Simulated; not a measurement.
GaP (P6_3mc), computed twice by G0W0.

```
Ga P
1.0
     3.84172    0.00000    0.00000
    -1.92086    3.32703    0.00000
     0.00000    0.00000    6.33293
Ga P
2 2
Direct
  0.66667 0.33333 0.50005
  0.33333 0.66667 0.00005
  0.66667 0.33333 0.87395
  0.33333 0.66667 0.37395
```

The cell and positions are those that the Materials Project relaxed with its own functionals (PBE, PBE+U or r2SCAN), kept fixed. This is not the form that GaP usually takes at ambient conditions.

The first (start r2SCAN, 6×6×4 mesh, 241 empty bands, screening to 120 eV, plasmon pole, PAW set soft_1 files; 1 × NVIDIA H100 80GB HBM3 (shared by 6 runs) with 3 threads of AMD EPYC 7R13 (Zen 3), shared host) gave, on its mesh: starting gap 1.74 eV, G0W0 gap 2.25 eV, RPA ε∞ (mean) 9.13, 38 s.

The second changes files from PAW set soft_1 to hard PAW and frequency model from plasmon pole to contour deformation. What does it give?

It gave: starting gap 1.74 eV, G0W0 gap 2.26 eV, RPA ε∞ (mean) 9.15, 66 s. The G0W0 gap moves by +0.01 eV, −0.002 eV from the start and +0.01 eV from the correction.

Limits: not at the basis limit; no spin-orbit coupling.

[Paths, hosts, dates, memory and timing lines, banners, echoed tables and standing remarks are left out of the program output.]

[Logs are printed without paths, hosts, clocks, repeated set-up lines and the standing remarks that a program may print on its own settings, such as how far it seeks lower states.]

[Runs of the session that timed out or met a known fault of the program may be left out.]

[Cells called generated may have been cut or substituted from an entry of the Crystallography Open Database or the Materials Project.]

[Hosts, paths, dates, database ids (printed as entryN), source tags and the programs' standing remarks are cut or masked in the printed files.]
